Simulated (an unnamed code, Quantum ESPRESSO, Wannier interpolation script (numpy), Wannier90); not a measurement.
# Re: spin Hall conductivity from Wannier functions, part 2 of 2

How well does Re turn a charge current into a spin current?

Quantum ESPRESSO and Wannier90; PBE, plane waves, spinors with spin–orbit coupling; Wannier interpolation.

So far. Step 2 (The state with spin–orbit coupling): The run, held to time reversal, converged; its Fermi energy lies at 24.21 eV on this program's zero.

### 7. Check of the interpolation

Level of this step: PBE plane-wave DFT on spinors with spin-orbit coupling, PseudoDojo norm-conserving fully relativistic potentials; Wannier interpolation (Wannier90).

Before any sum the model is held against the path.

Contents of w.win:

```
(the same file with)
geninterp = true
```

Launch:

```bash
$ OMP_NUM_THREADS=1 postw90.x w > geninterp.out
```

Output:

```text
[excerpt: banners, tables of k-points and intermediate centres left out]
                                    SYSTEM
                                    ------
                              Lattice Vectors (Ang)
                    a_1     2.760800   0.000000   0.000000
                    a_2    -1.380400   2.390923   0.000000
                    a_3     0.000000   0.000000   4.458200
                   Unit Cell Volume:      29.42795  (Ang^3)
                        Reciprocal-Space Vectors (Ang^-1)
                    b_1     2.275857   1.313967  -0.000000
                    b_2     0.000000   2.627933   0.000000
                    b_3     0.000000  -0.000000   1.409355
 *----------------------------------------------------------------------------*
 |   Site       Fractional Coordinate          Cartesian Coordinate (Ang)     |
 +----------------------------------------------------------------------------+
 | re   1   0.33333   0.66667   0.25000   |   -0.00000   1.59395   1.11455    |
 | re   2   0.66667   0.33333   0.75000   |    1.38040   0.79697   3.34365    |
 *----------------------------------------------------------------------------*
 *-------------------------------- POSTW90 -----------------------------------*
 |  Number of Wannier Functions               :                36             |
 |  Number of electrons per state             :                 1             |
 |  Scissor shift applied to conduction bands :             0.000             |
 |  Number of valence bands                   :       not defined             |
 |  Fermi energy (eV)                         :             0.000             |
 |  Output verbosity (1=low, 5=high)          :                 1             |
 |  Timing Level (1=low, 5=high)              :                 1             |
[... cut ...]
 *----------------------------------------------------------------------------*
 *----------------------------------------------------------------------------*
 *------------------------Generic Band Interpolation--------------------------*
 |  Compute Properties at given k-points      :                 T             |
 |  Calculate band gradients                  :                 F             |
 |  Write data into a single file             :                 T             |
 *----------------------------------------------------------------------------*
 *---------------------------------- K-MESH ----------------------------------*
 +----------------------------------------------------------------------------+
 |                    Distance to Nearest-Neighbour Shells                    |
 |                    ------------------------------------                    |
 |          Shell             Distance (Ang^-1)          Multiplicity         |
 |          -----             -----------------          ------------         |
 +----------------------------------------------------------------------------+
 | The b-vectors are chosen automatically                                     |
 | The following shells are used:                       1,  2                 |
 +----------------------------------------------------------------------------+
 |                        Shell   # Nearest-Neighbours                        |
 |                        -----   --------------------                        |
 |                          1               6                                 |
 |                          2               2                                 |
 +----------------------------------------------------------------------------+
 | Completeness relation is fully satisfied [Eq. (B1), PRB 56, 12847 (1997)]  |
 +----------------------------------------------------------------------------+
 |                  b_k Vectors (Ang^-1) and Weights (Ang^2)                  |
 |                  ----------------------------------------                  |
 |            No.         b_k(x)      b_k(y)      b_k(z)        w_b           |
 |            ---        --------------------------------     --------        |
 +----------------------------------------------------------------------------+
 |                           b_k Directions (Ang^-1)                          |
 |                           -----------------------                          |
 |            No.           x           y           z                         |
 |            ---        --------------------------------                     |
 +----------------------------------------------------------------------------+
 Reading restart information from file w.chk :
 written on   at 19:49:29 ... done
 *---------------------------------------------------------------------------*
 |                      Generic Band Interpolation routines                  |
 *---------------------------------------------------------------------------*
 |                                All done.                                  |
 *---------------------------------------------------------------------------*
 *===========================================================================*
 *===========================================================================*
 All done: postw90 exiting
```

The job ended (1 MPI rank of Arm Neoverse V1, shared host).

Wannier model against the run's bands. Electronic bands along the path, in eV, zero at the Fermi level; # counts the bands kept:

| point | #11 | #12 | #13 | #14 | #15 | #16 | #17 | #18 |
| --- | --- | --- | --- | --- | --- | --- | --- | --- |
| Γ | -1.20 | -1.20 | -0.39 | -0.39 | 0.11 | 0.11 | 0.47 | 0.47 |
| halfway | -1.14 | -1.14 | -0.67 | -0.67 | 0.53 | 0.53 | 0.78 | 0.78 |
| M | -1.44 | -1.44 | -0.55 | -0.55 | 4.03 | 4.03 | 4.21 | 4.21 |
| halfway | -1.67 | -1.67 | -0.39 | -0.39 | 3.20 | 3.20 | 3.81 | 3.81 |
| K | -2.11 | -2.11 | 0.00 | 0.00 | 2.85 | 2.85 | 3.27 | 3.27 |
| halfway | -1.68 | -1.68 | -0.50 | -0.50 | 0.47 | 0.47 | 1.61 | 1.61 |
| Γ | -1.20 | -1.20 | -0.39 | -0.39 | 0.11 | 0.11 | 0.47 | 0.47 |
| halfway | -1.48 | -1.48 | -1.08 | -1.08 | -0.72 | -0.72 | 0.99 | 0.99 |
| A | -2.01 | -2.01 | -1.43 | -1.43 | -1.43 | -1.43 | 2.58 | 2.58 |
| halfway | -1.94 | -1.94 | -0.18 | -0.18 | -0.18 | -0.18 | 2.49 | 2.49 |
| L | 0.22 | 0.22 | 0.92 | 0.92 | 0.92 | 0.92 | 4.28 | 4.28 |

The same for DFT:

```csv
point,#11,#12,#13,#14,#15,#16,#17,#18
Γ,-1.20,-1.20,-0.39,-0.39,0.11,0.11,0.47,0.47
M,-1.44,-1.44,-0.55,-0.55,4.02,4.02,4.20,4.20
K,-2.11,-2.11,0.00,0.00,2.85,2.85,3.26,3.26
Γ,-1.20,-1.20,-0.39,-0.39,0.11,0.11,0.47,0.47
A,-2.01,-2.01,-1.43,-1.43,-1.43,-1.43,2.49,2.49
L,0.22,0.22,0.91,0.91,0.91,0.91,4.24,4.24
```

Numbers from this step:

```yaml
miss_along_the_path_near_the_fermi_energy_r_m_s: 0.0224 eV
miss_along_the_path_near_the_fermi_energy_largest: 0.1662 eV
```

### 8. Interpolation on dense meshes

Now the model is summed over the zone. Several meshes show the convergence; the finer ones use the symmetry of the state to skip equivalent points.

A script takes Wannier90's subspace and gauge as they are, with no iterations of its own, and reads the exact spin matrices. Pairs of states closer than 0.02 eV are damped in the spin and orbital sums (the key broadening serves the optics alone). Meshes are rounded to multiples of the Wannier mesh, and the results are averaged over the point group, which imposes its zeros and equalities. 

Contents of berry.in:

```
seed = w
model = wannier90
reduce_mesh = true
fermi_energy = 24.21413
temperature = 100
threads = 2
electrons = 14
meshes = 24 24 12  54 54 27  78 78 39
outer_window = 14.12 67.48
frozen_window = 14.12 27.21
broadening = 0.2
```

Launch:

```bash
$ python berry.py berry.in
```

Output:

```text
Wannier interpolation of Berry-phase quantities

 bands 74, functions 36, k-points 108 (6 6 3), neighbours 8
 states in the outer window: 66 to 72; frozen: 14 to 20
 subspace: Omega_I = 32.3846 A^2 [...]; least singular value of the projections 5.32e-02; [...]; share on the trial orbitals 0.9813
 total spread 55.3387 A^2
   n      centre (A)                     spread (A^2)
   1    0.0000    1.5939    1.1146     2.0769
   2    0.0000    1.5939    1.1146     2.0769
   3    0.0000    1.5940    1.1146     2.2564
   4    0.0000    1.5940    1.1146     2.2564
   5    0.0000    1.6421    1.1145     2.2988
   6    0.0000    1.6421    1.1145     2.2988
[...]
sums are averaged over 48 operations of the point group (24 with time reversal)
 Fermi level of the model for 14 electrons at 100 K: 24.1949 eV (-19 meV from the typed one)
 model ready after 9 s

 anomalous Hall conductivity at the Fermi level (S/cm)
   mesh            T = 0: yz          zx          xy    |  T: yz          zx          xy       seconds   points summed
   24   24   12          0.0         0.0         0.0  |         0.0         0.0         0.0      10.6      6912
   54   54   27          0.0         0.0         0.0  |         0.0         0.0         0.0      10.1      6480
   78   78   39          0.0         0.0         0.0  |         0.0         0.0         0.0      24.7     15876
 mesh 24 24 12: spin Hall z:xy x:yz y:zx    -273.9    -511.0    -533.7; orbital    4864.8    6178.6    5463.6; Nernst   0.000   0.000   0.000
 mesh 54 54 27: spin Hall z:xy x:yz y:zx    -249.3    -475.7    -499.2; orbital    4883.2    6040.2    5380.7; Nernst   0.000   0.000   0.000
 mesh 78 78 39: spin Hall z:xy x:yz y:zx    -261.6    -509.1    -522.9; orbital    4859.6    6065.1    5407.1; Nernst   0.000   0.000   0.000
 largest part removed by the averaging on the shifted mesh 24 24 12 (noise of model and mesh): ahc 0, shc 21, ohc 95

 at the Fermi level, T = 100 K: states below 13.999, density of states 1.395 /eV a cell
[...]
plasma energies xx yy zz (eV):    6.065    6.065    6.997
[...]
spin Hall conductivity ((hbar/e) S/cm); rows current, columns field
   x         0.0        0.0        0.0
             0.0        0.0     -509.1
             0.0      522.9        0.0
   y         0.0        0.0      509.1
             0.0        0.0        0.0
          -522.9        0.0        0.0
   z         0.0     -261.6        0.0
           261.6        0.0        0.0
             0.0        0.0        0.0
 orbital (atom-centred) Hall conductivity ((hbar/e) S/cm); rows current, columns field
   x         0.0        0.0        0.0
             0.0        0.0     6065.1
             0.0    -5407.1        0.0
   y         0.0        0.0    -6065.1
             0.0        0.0        0.0
          5407.1        0.0        0.0
   z         0.0     4859.6        0.0
         -4859.6        0.0        0.0
             0.0        0.0        0.0
[...]
done after 54 s
```

Elapsed: 55 s, on 2 threads; peak memory 0.49 GiB; 1.8 min of CPU time.

The model follows the run's bands within 1.5 eV of the Fermi energy to 22 meV r.m.s. and 166 meV at worst, inside the 50 and 400 meV that were set as limits.

On the meshes from coarse to fine the spin Hall component z:xy at 100 K reads -274, -249 and -262 (hbar/e) S/cm. The last step changes it by about 5 %.

T = 100 K, mesh [78, 78, 39]. The spin Hall conductivity by shift of the Fermi energy, zero at the neutral filling; values in (hbar/e) S/cm:

| shift of the Fermi energy (eV) | z:xy | x:yz | y:zx |
| --- | --- | --- | --- |
| -1.50 | -1137 | -1664 | -1816 |
| -1.40 | -1392 | -1694 | -1783 |
| -1.30 | -1296 | -1460 | -1563 |
| -1.20 | -1220 | -1287 | -1476 |
| -1.10 | -1110 | -1070 | -1076 |
| -1.00 | -858 | -843 | -754 |
| -0.90 | -1102 | -901 | -1045 |
| -0.80 | -1097 | -1001 | -1252 |
| -0.65 | -636 | -775 | -998 |
| -0.55 | -435 | -625 | -858 |
| -0.45 | -345 | -588 | -910 |
| -0.35 | -331 | -449 | -831 |
| -0.25 | -217 | -611 | -698 |
| -0.15 | -106 | -702 | -613 |
| -0.05 | -186 | -601 | -550 |
| 0.00 | -262 | -509 | -523 |
| 0.05 | -312 | -392 | -462 |
| 0.15 | -345 | -189 | -354 |
| 0.25 | -275 | -125 | -321 |
| 0.35 | -260 | -222 | -349 |
| 0.45 | -281 | -269 | -304 |
| 0.55 | -292 | -348 | -285 |
| 0.65 | -331 | -423 | -300 |
| 0.80 | -355 | -459 | -275 |
| 0.90 | -356 | -492 | -266 |
| 1.00 | -334 | -497 | -233 |
| 1.10 | -307 | -464 | -238 |
| 1.20 | -273 | -418 | -209 |
| 1.30 | -227 | -372 | -209 |
| 1.40 | -191 | -350 | -193 |
| 1.50 | -136 | -312 | -128 |

Lorentzian half width 0.2 eV; sound only where both levels lie in the frozen window. Table of interband conductivity by photon energy:

```csv
photon energy (eV),Re xx = Re yy (S/cm),Re zz (S/cm)
0.0000,2790,5623
0.2500,3960,8104
0.5000,5621,9359
0.7500,5677,7507
1.0000,5300,5915
1.2500,5287,5547
1.5000,5538,5709
1.7500,5992,6227
2.0000,6819,6834
2.2500,8165,7426
2.5000,9942,7786
2.7500,10624,7790
3.0000,10880,8489
3.2500,11163,8890
3.5000,10958,8843
3.7500,11393,9489
4.0000,12327,9976
4.2500,13849,10406
4.5000,15186,11389
4.7500,14870,11961
5.0000,12913,12199
5.2500,11376,12685
5.5000,10352,13152
5.7500,9608,11921
6.0000,8937,9726
```

### 9. Spin Hall conductivity by postw90

postw90 gives one component by its own formula, as a check of size and sign.

Contents of w.win:

```
(the same file with)
berry = true
berry_task = shc
shc_method = qiao
berry_kmesh = 18 18 9
shc_alpha = 2
shc_beta = 3
shc_gamma = 1
kubo_adpt_smr = false
kubo_smr_fixed_en_width = 0.02
fermi_energy_min = 23.2141
fermi_energy_max = 25.2141
fermi_energy_step = 0.1
```

Launch:

```bash
$ OMP_NUM_THREADS=1 mpirun -n 2 postw90.x w > shc.out
```

Output:

```text
[excerpt: banners, tables of k-points and intermediate centres left out]
                                    SYSTEM
                                    ------
                              Lattice Vectors (Ang)
                    a_1     2.760800   0.000000   0.000000
                    a_2    -1.380400   2.390923   0.000000
                    a_3     0.000000   0.000000   4.458200
                   Unit Cell Volume:      29.42795  (Ang^3)
                        Reciprocal-Space Vectors (Ang^-1)
                    b_1     2.275857   1.313967  -0.000000
                    b_2     0.000000   2.627933   0.000000
                    b_3     0.000000  -0.000000   1.409355
 *----------------------------------------------------------------------------*
 |   Site       Fractional Coordinate          Cartesian Coordinate (Ang)     |
 +----------------------------------------------------------------------------+
 | re   1   0.33333   0.66667   0.25000   |   -0.00000   1.59395   1.11455    |
 | re   2   0.66667   0.33333   0.75000   |    1.38040   0.79697   3.34365    |
 *----------------------------------------------------------------------------*
 *-------------------------------- POSTW90 -----------------------------------*
 |  Number of Wannier Functions               :                36             |
 |  Number of electrons per state             :                 1             |
 |  Scissor shift applied to conduction bands :             0.000             |
 |  Number of valence bands                   :       not defined             |
 |  Fermi energy     :      21 steps from   23.214 to   25.214 eV             |
 |  Output verbosity (1=low, 5=high)          :                 1             |
 |  Timing Level (1=low, 5=high)              :                 1             |
[... cut ...]
 +----------------------------------------------------------------------------+
 | Completeness relation is fully satisfied [Eq. (B1), PRB 56, 12847 (1997)]  |
 +----------------------------------------------------------------------------+
 |                  b_k Vectors (Ang^-1) and Weights (Ang^2)                  |
 |                  ----------------------------------------                  |
 |            No.         b_k(x)      b_k(y)      b_k(z)        w_b           |
 |            ---        --------------------------------     --------        |
 +----------------------------------------------------------------------------+
 |                           b_k Directions (Ang^-1)                          |
 |                           -----------------------                          |
 |            No.           x           y           z                         |
 |            ---        --------------------------------                     |
 +----------------------------------------------------------------------------+
 Reading restart information from file w.chk :
 written on   at 19:49:29 ... done
 Reading overlaps from w.mmn in get_AA_R
 Reading spin matrices from w.spn in get_SS_R : Created
 Reading spin matrices from w.spn in get_SHC_R : Created
 Reading overlaps from w.mmn in get_SHC_R
 Properties calculated in module  b e r r y
   * Spin Hall Conductivity
     Qiao's SHC (Phys.Rev.B 98.214402)
     Fermi energy scan
 Calculation started
 Interpolation grid: 18 18 9
 Using fixed smearing
       fixed smearing width    0.020 eV
 Output data files related to Spin Hall conductivity:
   * w-shc-fermiscan.dat
 All done: postw90 exiting
```

The job ended (2 MPI ranks).

T = 0 K, mesh [18, 18, 9]. Spin Hall conductivity, x:yz against shift of the Fermi energy, zero at the Fermi energy typed for the model:

```csv
shift of the Fermi energy (eV),"spin Hall conductivity, x:yz ((hbar/e) S/cm)"
-1.000,-925
-0.900,-1161
-0.800,-1102
-0.700,-881
-0.600,-449
-0.500,-534
-0.400,-446
-0.300,-538
-0.200,-845
-0.100,-657
0.000,-85.4
0.100,-157
0.200,-354
0.300,-489
0.400,-576
0.500,-248
0.600,-186
0.700,-392
0.800,-446
0.900,-464
1.000,-534
```

The scan is centred on the Fermi energy typed for the model. At zero temperature and on this coarse mesh it is a rough check: at zero shift it gives -85.4, and the dense sum at 100 K gave -509 for this component.

### 10. Size in conductance quanta

The volume an atom is 14.71 Å³, and its cube root, d = 2.45 Å, serves as a length scale. One conductance quantum over that length gives (e²/h)/d = 3.874×10⁻⁵ S / 2.45×10⁻⁸ cm = 1581 S/cm. The computed -262 (ħ/e) × S/cm is -0.17 of that. For a sample with a resistivity of 50 μΩ cm (σ = 2×10⁴ S/cm, a value assumed for the example) the spin Hall angle, θ = (2e/ħ) σ_s/σ, would be 2 × -262/20000 = -2.6 %; authors who leave out the factor 2 quote half of that.

### 11. Summary of results

| Property | Result |
| --- | --- |
| spin Hall conductivity z:xy (spin:current,field) at 100 K | -262 (hbar/e) S/cm |
| Wannier functions | 36, miss along the path 22 meV r.m.s. near the Fermi energy |

In words: The spin Hall conductivity z:xy is -262 (hbar/e) S/cm. Within ±1.0 eV this spin Hall component is largest in size, about -1181, with the Fermi energy shifted by -0.85 eV; away from zero shift the mesh wasn't checked. The largest component of the tensor is another one, x:zy with 523 on the last mesh and 499 on the one before. Along the transition series the intrinsic spin Hall conductivity tends to be negative up to about seven s and d electrons an atom and positive beyond, following the sign of L·S. This crystal has 7, near the change of sign. Only the intrinsic part is computed; wherever there are carriers, scattering adds side-jump and skew parts of either sign.

[Logs and program files are shortened in this print: banners, set-up blocks, solver, clock and traceback lines can be left out without a mark of their own.]

[Logs are printed without paths, hosts, clocks, repeated set-up lines and the standing remarks that a program may print on its own settings, such as how far it seeks lower states.]

[Hosts, paths, dates, database ids (printed as entryN), source tags and the programs' standing remarks are cut or masked in the printed files.]

[Where a cell is said to come from a database of computed structures, the database is the Materials Project.]

[Lattice constants of own cells that a recipe calls measured were typed without a cited source.]

[This study's Quantum ESPRESSO runs used version 7.5.]
